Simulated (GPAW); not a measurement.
# LiF (Griceite): what the settings do to the optical spectrum, part 2 of 2

How far do the settings move the optical read-outs of LiF (Griceite)?

GPAW 26.7.0; DFT, PBE, plane-wave PAW (GPAW data sets), scalar-relativistic, RPA, optical limit.

So far. Step 6 (Scissors of 0.75 eV): ε∞ goes from 1.93 to 1.89 and the main peak goes from 11.1 to 11.9 eV, at about the same cost with the bands' step included (this step alone took 7.2 s, against 7.2 s).

## 7. Scissors of 1 eV (continued)

The Im ε has structure finer than the step of the table below, so its rows give means over 0.5 eV, whole bins alone (the curve runs from 0 to 14.0 eV). Peaks (eV: height): base run 11.10: 2.51; scissors of 1 eV 12.10: 2.50.

The runs together. Im ε against photon energy; means over each step:

| photon energy (eV) | base run | scissors of 1 eV |
| --- | --- | --- |
| 0.5 | 5.1e-4 | 4.1e-4 |
| 1.0 | 0.00102 | 8.2e-4 |
| 1.5 | 0.00156 | 0.00125 |
| 2.0 | 0.00213 | 0.00169 |
| 2.5 | 0.00275 | 0.00217 |
| 3.0 | 0.00342 | 0.00268 |
| 3.5 | 0.00418 | 0.00325 |
| 4.0 | 0.00505 | 0.00389 |
| 4.5 | 0.00608 | 0.00461 |
| 5.0 | 0.00730 | 0.00545 |
| 5.5 | 0.00882 | 0.00644 |
| 6.0 | 0.0107 | 0.00764 |
| 6.5 | 0.0133 | 0.00913 |
| 7.0 | 0.0169 | 0.0110 |
| 7.5 | 0.0222 | 0.0136 |
| 8.0 | 0.0313 | 0.0171 |
| 8.5 | 0.0514 | 0.0224 |
| 9.0 | 0.171 | 0.0315 |
| 9.5 | 0.524 | 0.0515 |
| 10.0 | 0.840 | 0.172 |
| 10.5 | 1.23 | 0.524 |
| 11.0 | 2.09 | 0.838 |
| 11.5 | 2.26 | 1.23 |
| 12.0 | 1.96 | 2.08 |
| 12.5 | 1.64 | 2.27 |
| 13.0 | 1.32 | 1.96 |
| 13.5 | 1.18 | 1.64 |

ε∞ goes from 1.93 to 1.88 and the main peak goes from 11.1 to 12.1 eV, at about the same cost with the bands' step included (this step alone took 7.1 s, against 7.2 s).

## 8. Scissors of 1.5 eV

The input, df.py:

```python
from gpaw.response.df import DielectricFunction

df = DielectricFunction('full.gpw', frequencies={'type': 'nonlinear', 'domega0': 0.03, 'omega2': 8},
                        ecut=70,
                        eta=0.12,
                        nbands=17,
                        eshift=1.5,
                        txt='df.txt')
for direction in ['x']:
    df.get_dielectric_function(xc='RPA', direction=direction, filename=f'df_{direction}.csv')
```

Launch:

```bash
OMP_NUM_THREADS=1 python df.py
```

Numbers of over 12 decimals in the logs are rounded to 6 here.

Output:

```text
Using integrator: PointIntegrator
NonLinearFrequencyDescriptor(from 0.000 to 72.254 eV, 509 points)
Nonperiodic BCs:  [False False False]
Using integrator: PointIntegrator
NonLinearFrequencyDescriptor(from 0.000 to 72.254 eV, 509 points)
Nonperiodic BCs:  [False False False]

Calculating chi0 body with:
    Ground state adapter containing:
    Number of spins: 1
    Number of kpoints: 4913
    Number of irreducible kpoints: 165
    Number of completely occupied states: 4
    Number of partially occupied states: 4

    Linear response parametrization:
    q_c: [0.0, 0.0, 0.0]
[...]
Calculating chi0 optical extensions with:
    Ground state adapter containing:
    Number of spins: 1
    Number of kpoints: 4913
    Number of irreducible kpoints: 165
    Number of completely occupied states: 4
    Number of partially occupied states: 4

    Linear response parametrization:
    Number of frequency points: 509
    Planewave cutoff: 70.0
    Number of bands: 17
    Number of planewaves: 15
    Broadening (eta): 0.12
Integrating chi0 head and wings.

Symmetries of q_c:
    Direct symmetries (Uq -> q): 48
    Indirect symmetries (TUq -> q): 0
In total 48 allowed symmetries.

165 groups of equivalent kpoints. 96.641563% reduction.

Integral kind: spectral function wings
```

Run time: 7.3 s. Hardware: 1 thread of Arm Neoverse N1, shared host; peak memory 0.18 GiB.

This step gave:

| Quantity | Value |
| --- | --- |
| electronic dielectric constant ε∞, mean over x, y and z (by symmetry where fewer were run) | 1.852 |
| main peak of Im epsilon, first axis | 12.62 eV |

The Im ε has structure finer than the step of the table below, so its rows give means over 0.5 eV, whole bins alone (the curve runs from 0 to 14.0 eV). Peaks (eV: height): base run 11.10: 2.51; scissors of 1.5 eV 12.59: 2.48.

The runs together. Table of Im ε by photon energy; means over each step:

```
photon energy (eV)  base run  scissors of 1.5 eV
               0.5    5.1e-4              3.7e-4
               1.0   0.00102              7.4e-4
               1.5   0.00156             0.00112
               2.0   0.00213             0.00152
               2.5   0.00275             0.00194
               3.0   0.00342             0.00240
               3.5   0.00418             0.00290
               4.0   0.00505             0.00345
               4.5   0.00608             0.00407
               5.0   0.00730             0.00478
               5.5   0.00882             0.00561
               6.0    0.0107             0.00659
               6.5    0.0133             0.00778
               7.0    0.0169             0.00926
               7.5    0.0222              0.0112
               8.0    0.0313              0.0137
               8.5    0.0514              0.0172
               9.0     0.171              0.0225
               9.5     0.524              0.0316
              10.0     0.840              0.0517
              10.5      1.23               0.172
              11.0      2.09               0.524
              11.5      2.26               0.840
              12.0      1.96                1.23
              12.5      1.64                2.09
              13.0      1.32                2.27
              13.5      1.18                1.96
```

ε∞ goes from 1.93 to 1.85 and the main peak goes from 11.1 to 12.6 eV, at about the same cost with the bands' step included (this step alone took 7.3 s, against 7.2 s).

## 9. The ladder

Times include the step that made the bands; memory is that of the last step alone.

Times are for 1 thread of Arm Neoverse N1, shared host. The series side by side:

```csv
no.,run,"main peak of Im epsilon, first axis (eV)","electronic dielectric constant ε∞, mean over x, y and z (by symmetry where fewer were run)",time,memory (GiB)
1,"dielectric function, RPA",11.11,1.930,43 s,0.18
2,scissors of 0.25 eV,11.36,1.916,43 s,0.18
3,scissors of 0.5 eV,11.61,1.902,43 s,0.18
4,scissors of 0.75 eV,11.86,1.889,43 s,0.18
5,scissors of 1 eV,12.12,1.876,43 s,0.17
6,scissors of 1.5 eV,12.62,1.852,43 s,0.18
```

## 10. Outcome

```yaml
electronic_dielectric_constant_eps_infinity_mean_over_x_y_and_z_by_symmetry_where_fewer_were_run_rpa: 1.93
main_peak_of_im_epsilon_first_axis: 11.1 eV
```

In words: ε∞ moves most in “scissors of 1.5 eV” (-4 %), “scissors of 1 eV” (-3 %) and “scissors of 0.75 eV” (-2 %). It changes by under 1 % in “scissors of 0.25 eV”. On the mesh the gap is 9.07 eV and the least direct gap 9.07 eV. Excitons and phonon-assisted transitions are missing; PBE gaps are as a rule too small, which pulls the onset down and ε∞ up. The sum runs over mesh points, so small or evenly spaced maxima can still be ripples of the mesh. In this version of GPAW the matrix elements of the optical limit are incomplete, which can lower ε − 1 by up to a tenth where first-row anions or d states rule, and shift it by more in d metals.

[Machine, clock and banner lines and Python warnings are left out of the logs.]

[Logs are printed without paths, hosts, clocks, repeated set-up lines and the standing remarks that a program may print on its own settings, such as how far it seeks lower states.]

[Hosts, paths, dates, database ids (printed as entryN), source tags and the programs' standing remarks are cut or masked in the printed files.]
